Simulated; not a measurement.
## A ladder of settings on liquid hydrogen fluoride at 273 K (116 atoms)

Aim: see how far forces, energy, pressure and gap of liquid hydrogen fluoride at 273 K (116 atoms) move when the settings change, and what each change costs. A setting counts as converged where the r.m.s. difference of forces stays under 1 % of the r.m.s. force.

Method: Kohn-Sham DFT, PBE, PAW (set soft_2), plane waves.

**Experiments to compare with.** Intramolecular bond length from neutron diffraction on liquid DF at 293 K by Deraman et al. (1985), quoted for comparison with the model (as quoted in “Towards an effective potential for the monomer, dimer, hexamer, solid   and liquid forms of hydrogen fluoride”, 1999, arxiv:cond-mat/9903051): nearest F–H distance 0.958 Å at 293 K; nearest F–F distance 2.56 Å at 293 K.

## Step 1: The starting structure

The cell holds 116 atoms: 58 F and 58 H. Cell: a = 12.435 Å, b = 12.435 Å, c = 12.435 Å, α = 90.0°, β = 90.0°, γ = 90.0°. 58 hydrogen fluoride placed at random, at 1 g/cm³; overlaps pushed apart, then 10 ps at 373 K with a harmonic two-site HF with charges of 0.5 e and a 12-6 site on F. Snapshot after 20 ps at 273 K and fixed volume. The starting density is a measured one.

Before any run, some limits are plain. The starting topology of bonds comes from the classical model, and needn't be the one that DFT or experiment would give. The Brillouin zone is sampled at Γ only, in a cell whose shortest periodic width is 12 Å.

## Step 2: Plane-wave single point

The first run fixes the reference, at a cutoff of 420 eV.

input.yaml reads:

```yaml
crystal:
  lattice:
    - [12.43539, 0.0, 0.0]
    - [0.0, 12.43539, 0.0]
    - [0.0, 0.0, 12.43539]
  atoms:
    - { symbol: F, position: [0.80339, 0.85014, 0.89698] }
    - { symbol: H, position: [0.77376, 0.78042, 0.91503] }
    - { symbol: F, position: [0.61116, 0.14533, 0.91118] }
    - { symbol: H, position: [0.62759, 0.08041, 0.9461] }
    - { symbol: F, position: [0.90227, 0.24714, 0.30033] }
    - { symbol: H, position: [0.84509, 0.25867, 0.348] }
    - { symbol: F, position: [0.2448, 0.06647, 0.41149] }
    - { symbol: H, position: [0.23309, 0.12996, 0.36763] }
    - { symbol: F, position: [0.82888, 0.51261, 0.2029] }
    - { symbol: H, position: [0.7518, 0.52224, 0.21655] }
    - { symbol: F, position: [0.95578, 0.95448, 0.91422] }
    - { symbol: H, position: [0.89075, 0.92273, 0.88606] }
    - { symbol: F, position: [0.8329, 0.77746, 0.32349] }
    - { symbol: H, position: [0.87075, 0.84377, 0.32988] }
    - { symbol: F, position: [0.07046, 0.23319, 0.99689] }
    - { symbol: H, position: [0.02661, 0.19855, 0.05323] }
    - { symbol: F, position: [0.34047, 0.99348, 0.07483] }
    - { symbol: H, position: [0.37343, 0.92913, 0.04435] }
    - { symbol: F, position: [0.65253, 0.99334, 0.01779] }
    - { symbol: H, position: [0.66868, 0.95499, 0.08294] }
    - { symbol: F, position: [0.09216, 0.17487, 0.53323] }
    - { symbol: H, position: [0.0472, 0.19323, 0.5938] }
    - { symbol: F, position: [0.76325, 0.23078, 0.43525] }
    - { symbol: H, position: [0.75372, 0.18858, 0.49785] }
    - { symbol: F, position: [0.00851, 0.48175, 0.21829] }
    - { symbol: H, position: [0.93142, 0.49471, 0.20624] }
    - { symbol: F, position: [0.15556, 0.70252, 0.581] }
    - { symbol: H, position: [0.12492, 0.72441, 0.51378] }
    - { symbol: F, position: [0.32962, 0.54644, 0.45624] }
    - { symbol: H, position: [0.31869, 0.55892, 0.37765] }
    - { symbol: F, position: [0.30802, 0.9043, 0.38428] }
    - { symbol: H, position: [0.28098, 0.97382, 0.40367] }
    - { symbol: F, position: [0.24457, 0.29489, 0.69869] }
    - { symbol: H, position: [0.19425, 0.29026, 0.75825] }
    - { symbol: F, position: [0.41323, 0.75872, 0.3432] }
    - { symbol: H, position: [0.35723, 0.80847, 0.3627] }
    - { symbol: F, position: [0.58045, 0.29527, 0.25478] }
    - { symbol: H, position: [0.54341, 0.30283, 0.3228] }
    - { symbol: F, position: [0.15052, 0.39891, 0.29517] }
    - { symbol: H, position: [0.0965, 0.44289, 0.27181] }
    - { symbol: F, position: [0.79138, 0.65264, 0.45722] }
    - { symbol: H, position: [0.81659, 0.71, 0.40823] }
    - { symbol: F, position: [0.00582, 0.19333, 0.68813] }
    - { symbol: H, position: [0.95562, 0.21984, 0.73922] }
    - { symbol: F, position: [0.88575, 0.25531, 0.81917] }
    - { symbol: H, position: [0.84616, 0.25314, 0.884] }
    - { symbol: F, position: [0.29706, 0.15767, 0.13894] }
    - { symbol: H, position: [0.30541, 0.07595, 0.1283] }
    - { symbol: F, position: [0.28463, 0.58854, 0.27857] }
    - { symbol: H, position: [0.26249, 0.6228, 0.21213] }
    - { symbol: F, position: [0.38418, 0.84305, 0.81016] }
    - { symbol: H, position: [0.31141, 0.82159, 0.78424] }
    - { symbol: F, position: [0.48699, 0.35448, 0.4031] }
    - { symbol: H, position: [0.46288, 0.34765, 0.47445] }
    - { symbol: F, position: [0.79249, 0.26096, 0.97108] }
    - { symbol: H, position: [0.75159, 0.28203, 0.03642] }
    - { symbol: F, position: [0.55518, 0.72221, 0.23379] }
    - { symbol: H, position: [0.49207, 0.72191, 0.28075] }
    - { symbol: F, position: [0.0945, 0.85957, 0.25006] }
    - { symbol: H, position: [0.07387, 0.88065, 0.1781] }
    - { symbol: F, position: [0.69975, 0.67649, 0.62324] }
    - { symbol: H, position: [0.7456, 0.66359, 0.56288] }
    - { symbol: F, position: [0.7554, 0.14228, 0.60841] }
    - { symbol: H, position: [0.71204, 0.10462, 0.65848] }
    - { symbol: F, position: [0.64499, 0.88393, 0.16139] }
    - { symbol: H, position: [0.61177, 0.82266, 0.19074] }
    - { symbol: F, position: [0.54154, 0.71267, 0.94082] }
    - { symbol: H, position: [0.56958, 0.66828, 0.88741] }
    - { symbol: F, position: [0.01415, 0.06199, 0.40238] }
    - { symbol: H, position: [0.04002, 0.10544, 0.46181] }
    - { symbol: F, position: [0.68032, 0.01187, 0.70275] }
    - { symbol: H, position: [0.64363, 0.94999, 0.72023] }
    - { symbol: F, position: [0.58908, 0.63236, 0.77209] }
    - { symbol: H, position: [0.62414, 0.66268, 0.71034] }
    - { symbol: F, position: [0.95042, 0.20482, 0.13042] }
    - { symbol: H, position: [0.93423, 0.2088, 0.20704] }
    - { symbol: F, position: [0.91613, 0.94308, 0.3107] }
    - { symbol: H, position: [0.96243, 0.99897, 0.33837] }
    [... 32 atom lines left out ...]
    - { symbol: F, position: [0.38804, 0.54779, 0.62584] }
    - { symbol: H, position: [0.34921, 0.54355, 0.56047] }
    - { symbol: F, position: [0.37136, 0.30992, 0.55943] }
    - { symbol: H, position: [0.32038, 0.30591, 0.61659] }
    - { symbol: F, position: [0.15708, 0.28928, 0.85102] }
    - { symbol: H, position: [0.12177, 0.27195, 0.91908] }
kpoints:
  mp_grid: { grid: [1, 1, 1] }
hamiltonian:
  xc: pbe
scf:
  occupations: { method: gaussian, width: 0.05 }
output:
  forces: true
  stress: true
  populations: true
  dos:
    method: { smearing: { sigma: 0.1 } }
    de: 0.1
    projected: { site_lists: { F: [F], H: [H] } }
  eigenvalues: true
  write_density: true
  write_potential: true
  volumetric_format: npy
```

Launch:

```sh
dft run input.yaml --threads 4 --pin off --max-ram 8192MiB --backend cpu --events-out ev --progress --plain --runs-dir out
```

Numbers of over 12 decimals in the logs are rounded to 6 here.

Log:

```text
Engine: dft, x86_64-unknown-linux-gnu
Pseudopotentials: kind: paw
Pseudopotential: F, paw, valence charge 7, recommended cutoff 420 eV (normal), F.paw
Pseudopotential: H, paw, valence charge 1, recommended cutoff 420 eV (normal), H.paw
[... 5 lines on functional and potentials left out ...]
Crystal: 116 atoms, lattice volume = 1922.995 Å³
Basis set: ecut = 420 eV, 37529 PW (Γ), exchange–correlation on 180×180×180 points (8 copies of the dense FFT grid, shifted against one another)
Bands: 348, of which v1, the nominal top of the filled ones, is band 232 counted from 1 (231 counted from 0)
Symmetry: 1 space group operations
Space group: P1 (ITA 1), of the structure as read, at distance tolerance 1.2e-4 Å
k-points: 1
[... 5 lines on functional and potentials left out ...]
Initial density: superposition of atomic densities (neutral atoms: chi_scale 0, normalization atom), corrected by the library's trained network
Initial wavefunctions: pseudopotential atomic-orbital guess
Functional: x = pbe(κ = 0.804, μ = 0.219515), c = pbe(β = 0.066725)
SCF iter   1: F=—  HF=-47815.872196 eV  |F-HF|=—  |Δ(HF+E_count)|=         —  Δρ=4.10e-3  dr2=3.09e-1  ethr=1.77e-3  ⟨swp⟩=6.0  Hψ=1463  notcnv=0  defer=56
preconditioner: auto → Resta (q_TF=auto, 2.153 Å⁻¹)  ε∞=1.9  [insulator: Δε(μ)=7.401 eV  Ē_g=19.715 eV  σ=0.050 eV  W_gap=1.00  n_scr=340 (ndim 8)  ℏωp=18.2 eV  f_vac=0.508  D(μ)=0.00/eV (n_scr^D=0)  ε∞_Penn≈1.9]
SCF iter   2: F=—  HF=-47815.772870 eV  |F-HF|=—  |Δ(HF+E_count)|=   9.93e-2  Δρ=1.81e-3  dr2=6.98e-2  ethr=6.65e-5  ⟨swp⟩=2.0  Hψ=554  notcnv=0  defer=109
SCF iter   3: F=—  HF=-47815.766729 eV  |F-HF|=—  |Δ(HF+E_count)|=   6.14e-3  Δρ=7.31e-4  dr2=1.42e-2  ethr=1.50e-5  ⟨swp⟩=2.0  Hψ=465  notcnv=0  defer=109
SCF iter   4: F=—  HF=-47815.763641 eV  |F-HF|=—  |Δ(HF+E_count)|=   3.09e-3  Δρ=2.48e-4  dr2=1.26e-3  ethr=3.07e-6  ⟨swp⟩=2.0  Hψ=422  notcnv=0  defer=109
SCF iter   5: F=—  HF=-47815.763369 eV  |F-HF|=—  |Δ(HF+E_count)|=   2.73e-4  Δρ=1.34e-4  dr2=2.28e-4  ethr=2.71e-7  ⟨swp⟩=3.0  Hψ=426  notcnv=0  defer=109
SCF iter   6: F=—  HF=-47815.763359 eV  |F-HF|=—  |Δ(HF+E_count)|=   9.11e-6  Δρ=4.02e-5  dr2=2.07e-5  ethr=4.91e-8  ⟨swp⟩=3.0  Hψ=448  notcnv=0  defer=109
SCF iter   7: F=—  HF=-47815.766603 eV  |F-HF|=—  |Δ(HF+E_count)|=   3.24e-3  Δρ=1.07e-5  dr2=1.91e-6  ethr=4.46e-9  ⟨swp⟩=2.0  Hψ=576  notcnv=0  defer=109
SCF iter   8: F=—  HF=-47815.766606 eV  |F-HF|=—  |Δ(HF+E_count)|=   3.02e-6  Δρ=5.23e-6  dr2=3.46e-7  ethr=4.11e-10  ⟨swp⟩=3.0  Hψ=541  notcnv=0  defer=109
SCF iter   9: F=-47815.766607 eV  HF=-47815.766607 eV  |F-HF|=1.69e-7  |Δ(HF+E_count)|=   4.94e-7  Δρ=1.50e-6  dr2=3.77e-8  ethr=2.16e-11  ⟨swp⟩=23.0  Hψ=3436  notcnv=0
SCF 1 converged in 9 iterations: F = -47815.766607 eV  dr2 = 3.77e-8
  greatest PAW one-centre occupation: 0.930 electrons in one spin orbital (limit 2), on the F atom at site 20 (counted from 0), in its partial waves of l = 0
WARN: The output density's exchange-correlation potential varies sharply where the density is thin. Do not read a vacuum level from v_tot or v_xc, or from such a field of the output density. On a cell that repeats whose density bears no net charge and no dipole along the vacuum's axis use v_es (v_loc + v_h of the components); [...]
SCF converged after 9 iterations
Free energy (F): -47815.766607 eV
Harris-Foulkes:  -47815.766607 eV  (|F-HF|=1.69e-7)
Internal energy: -47815.766607 eV  (E = F + TS)
E sigma→0 (E₀):  -47815.766607 eV
Fermi energy:    -2.337561 eV
--- Per-component energies (eV) ---
  E_band       = -6118.517385
  E_kinetic    = 12756.769293
  E_local      = -63089.884301  (includes V_loc(G=0)·N_el)
  E_nonlocal   = 4376.252649
  E_hartree    = 25144.725059
  E_xc         = -5103.948007
  E_vxc        = -6546.456764  (∫ρ·V_xc dr)
  E_paw        = -11691.796387  (= ΣΔE_a)
  E_vpaw       = -3904.691043  (= ΣTr[D̂ρ^β])
  E_aug_tail   = 0.060447  (compensation charges beyond the density's cutoff)
  E_ewald      = -10207.945359
  E_smearing   = -0.000000  (= −TS)
  E_closure    = 0.000000  (closes the sum)
  Σ components = -47815.766607   (vs F -47815.766607, Δ=0.00e0)
--- Forces (eV/Å), atoms counted from 1 ---
  atom   1  F     -1.23810949    -0.54138028    -0.17358397
  atom   2  H      0.44466717    -0.02500818    -0.13656505
  atom   3  F     -0.50226629     0.21523161    -1.30342435
  atom   4  H      0.32866766    -0.98100949     1.18009794
  atom   5  F      1.23249915     0.46168794     0.12239879
  atom   6  H     -1.16079204    -0.40336927     1.00947330
  atom   7  F     -0.39841238     0.60430335     1.21046369
  atom   8  H     -0.02069772     0.52729327    -0.14445754
  atom   9  F      0.31882385     0.39287149    -0.40359010
  atom  10  H     -0.03920282    -0.05155598     0.02674877
  atom  11  F      0.82649949     0.86412455    -0.31095579
  atom  12  H      0.34840204    -0.33977648     0.61410533
  atom  13  F     -0.65937484    -1.18769479    -0.34017743
  atom  14  H      0.56378807     1.01676191     0.06108346
[...]
atom 115  F     -0.09335765     0.74877445     0.58662432
  atom 116  H     -0.15884183    -0.33058367    -0.17811519
  max |Σ_I F_I| component: 1.61e-5 eV/Å
--- Stress (GPa, compression-positive) ---
        3.482450      -0.225305      -1.160264
       -0.225305       3.362468       0.030211
       -1.160264       0.030212       4.671181
  P = ⅓ Tr σ = 3.8387 GPa (38.387 kbar)
--- Band table (eV) ---
  k-point 0: bands = ["-28.5537", "-28.5032", "-28.4278", "-28.3666", [... 332 levels ...], "8.9954", "9.0338", "9.0650", "9.1005", "9.1493", "9.2102", "9.2339", "9.2681", "9.3201", "9.3324", "9.3471", "9.4001"]
--- Löwdin populations: 116 sites ---
  site symbol       q [e]
     0      F      7.4285
     1      H      0.4951
     2      F      7.4230
[...]
115      H      0.5063
  spilling = 0.006809 (of n_electrons = 464.000000)
```

It took 9.5 s on 4 threads of AMD EPYC 9R45, shared host; peak memory 2.3 GiB.

In the SCF lines HF is the Harris–Foulkes energy and dr2 the Hartree energy of the density residual, in eV; the loop may stop once dr2 is under the threshold and the program's other checks hold. Hψ counts applications of the Hamiltonian.

The program notes that the exchange-correlation potential is rough where the density is thin.

The run gave:

| Quantity | Value |
| --- | --- |
| free energy | -47815.7666 eV |
| free energy per atom | -412.2049 eV/atom |
| SCF cycles | 9 |
| pressure | 3.839 GPa |
| r.m.s. force component | 0.7221 eV/Å |
| longest force | 3.869 eV/Å |
| Fermi energy | -2.338 eV |
| gap (highest filled to lowest empty level) | 7.176 eV |
| spilling of the projection | 0.006809 |

The r.m.s. force component of 0.72 eV/Å and the pressure of 3.8 GPa set the scale for the differences below.

## Step 3: Cutoff 200 eV

A lower cutoff means fewer plane waves; the question is what that does to the forces. It goes from 420 to 200 eV.

input.yaml, the sections that differ from step 2:

```yaml
output:
  forces: true
  stress: true
  populations: true
  dos:
    method: { smearing: { sigma: 0.08 } }
    de: 0.1
    projected: { site_lists: { F: [F], H: [H] } }
  eigenvalues: true
basis:
  ecutwfc: "200 eV"
# crystal, kpoints, hamiltonian, scf: as in step 2
```

Log:

```text
Warning: basis.ecutwfc = 200 eV is below the records' recommended 420 eV, and the density's cutoff is lower with it unless basis.ecutrho_ratio is high enough to keep the records' density cutoff: compare with a run at a higher cutoff
[...]
Crystal: 116 atoms, lattice volume = 1922.995 Å³
Basis set: ecut = 200 eV, 12293 PW (Γ), exchange–correlation on 120×120×120 points (8 copies of the dense FFT grid, shifted against one another)
Bands: 348, of which v1, the nominal top of the filled ones, is band 232 counted from 1 (231 counted from 0)
Symmetry: 1 space group operations
[...]
k-points: 1
[...]
SCF iter   1: F=—  HF=-47246.061331 eV  |F-HF|=—  |Δ(HF+E_count)|=         —  Δρ=1.64e-1  dr2=1.69e2  ethr=1.77e-3  ⟨swp⟩=5.0  Hψ=1299  notcnv=0  defer=97
[...]
SCF iter   9: F=-47175.371808 eV  HF=-47175.371808 eV  |F-HF|=3.17e-9  |Δ(HF+E_count)|=   2.35e-7  Δρ=1.60e-6  dr2=2.81e-8  ethr=2.16e-11  ⟨swp⟩=18.0  Hψ=2617  notcnv=0
SCF 1 converged in 9 iterations: F = -47175.371808 eV  dr2 = 2.81e-8
[...]
SCF converged after 9 iterations
Free energy (F): -47175.371808 eV
[...]
Internal energy: -47175.371808 eV  (E = F + TS)
E sigma→0 (E₀):  -47175.371808 eV
Fermi energy:    -2.619361 eV
[...]
--- Forces (eV/Å), atoms counted from 1 ---
  atom   1  F     -1.68425154    -2.09938342     0.41230577
  atom   2  H      1.22457077     1.74000011    -0.58827657
  atom   3  F     -0.09093582    -1.61874972    -0.33000408
  atom   4  H     -0.14031690     0.82208098     0.20461626
  atom   5  F     -0.32791631     0.62025094     1.34537732
  atom   6  H      0.31191088    -0.69866721    -0.28221687
  atom   7  F     -0.52841340     2.21478666    -0.15886354
  atom   8  H      0.34147285    -1.20639754     0.99653609
  atom   9  F     -1.54770005     0.45231694    -0.13856097
  atom  10  H      1.84479237    -0.21130441    -0.26486311
  atom  11  F     -1.18024656    -0.23880733    -0.86591628
  atom  12  H      2.07957398     0.55987156     1.27972950
  atom  13  F      0.40872239     0.76864135     0.05750847
  atom  14  H     -0.49653847    -0.89272604     0.05056301
[...]
atom 115  F     -0.98511683     0.19121839     2.21953990
  atom 116  H      0.70591616     0.09499199    -1.82008873
  max |Σ_I F_I| component: 9.49e-4 eV/Å
--- Stress (GPa, compression-positive) ---
       -0.443668      -0.466455       0.071202
       -0.466455      -0.775064       0.295728
        0.071202       0.295728      -1.262886
  P = ⅓ Tr σ = -0.8272 GPa (-8.272 kbar)
--- Band table (eV) ---
[...]
--- Löwdin populations: 116 sites ---
  site symbol       q [e]
     0      F      7.4752
     1      H      0.4512
     2      F      7.4717
[...]
115      H      0.4629
  spilling = 0.006083 (of n_electrons = 464.000000)
```

The job ended after 3.8 s (4 threads; peak memory 0.99 GiB; 13 s of CPU time).

The program notes that the cutoff lies under the one recommended for these potentials.

Forces differ from the reference by 1187 meV/Å r.m.s., 164 % of their size, far over a tolerance of 1 %; the energy by +5521 meV/atom, the pressure by -4.7 GPa and the gap by -0.042 eV. The setting is coarser than the default on purpose.

(Part 1 of 3 ends here.)

[Logs are printed without paths, hosts, clocks, repeated set-up lines and the standing remarks that a program may print on its own settings, such as how far it seeks lower states.]

[Hosts, paths, dates, database ids (printed as entryN), source tags and the programs' standing remarks are cut or masked in the printed files.]
